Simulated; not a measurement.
# HfO2 (Fm-3m): free strain along [100] against strain, fitted and tested on a withheld row

System: HfO2 (Fm-3m), 2 O and 1 Hf in the cell. From the study “HfO2 (Fm-3m) under uniaxial strain along [001]”.

Method: DFT PBEsol, scalar-relativistic, plane waves, PAW; PAW set soft_1. Settings shared by all rows: cutoff 420 eV. Spin-orbit coupling is left out, which can matter for the heavy elements here. The PAW files were made for PBE; the program adapts parts of them to the functional of the run, but their partial waves stay those of PBE, an approximation that was not tested in this session. Only the zone centre was solved, so an instability at another wavevector cannot show here.

Stress is positive in compression; energies are extrapolated to zero smearing, and E0 is that at rest; the edges not held and the atoms are relaxed in each cell.

Results; the value marked ? is withheld:

```
strain (%)  free strain along [100] (%)
        -4                        0.691
        -3                        0.508
        -2                            ?
        -1                        0.163
         0                        0.000
         1                       -0.155
         2                       -0.304
         3                       -0.444
         4                       -0.577
```

Q: Choose a law, fit it, and give the withheld free strain along [100] (strain = -2 %).

**Law.** A free edge answers a strain in proportion at first, so a cubic holds the ratio and its change. In symbols, y = c0 + c1 x + c2 x² + c3 x³, both in %, with free strain along [100] in %.

**Fit.** Least squares on 8 rows gives c0 = 1.4744e-4, c1 = -0.15908, c2 = 0.003548 and c3 = 3.7615e-5.

```
strain (%)  computed      fit  computed − fit
        -4     0.691   0.6908          0.0002
        -3     0.508   0.5083         -0.0003
        -1     0.163   0.1627          0.0003
         0     0.000   0.0001         -0.0001
         1    -0.155  -0.1553          0.0003
         2    -0.304  -0.3035         -0.0005
         3    -0.444  -0.4441          0.0001
         4    -0.577  -0.5770          0.0000
```

At zero strain the ratio is −c1 = 0.159, the Poisson ratio for this pair of directions.

**Prediction.** At strain = -2 % the law predicts 0.3322 %. The computed value is 0.332 %, within one unit of its last digit of the prediction. The row lies between fitted rows, so this is an interpolation. The miss is of the size of the rounding of the printed values.

Wall times in the study that this comes from, which may hold more runs than are used here (PBEsol, HfO2, 3 atoms, cutoff 420 eV), all on 4 threads of Arm Neoverse V2, shared host:

| run | k-mesh | runs | wall time |
| --- | --- | --- | --- |
| cell relaxation | 6×6×6 | 1 | 1.3 s |
| cell relaxation | 8×8×8 | 10 | 1.2 to 3.6 s each |
| DFPT phonons | 8×8×8 | 9 | 8.8 to 43 s each |

[Logs are printed without paths, hosts, clocks, repeated set-up lines and the standing remarks that a program may print on its own settings, such as how far it seeks lower states.]

[Hosts, paths, dates, database ids (printed as entryN), source tags and the programs' standing remarks are cut or masked in the printed files.]
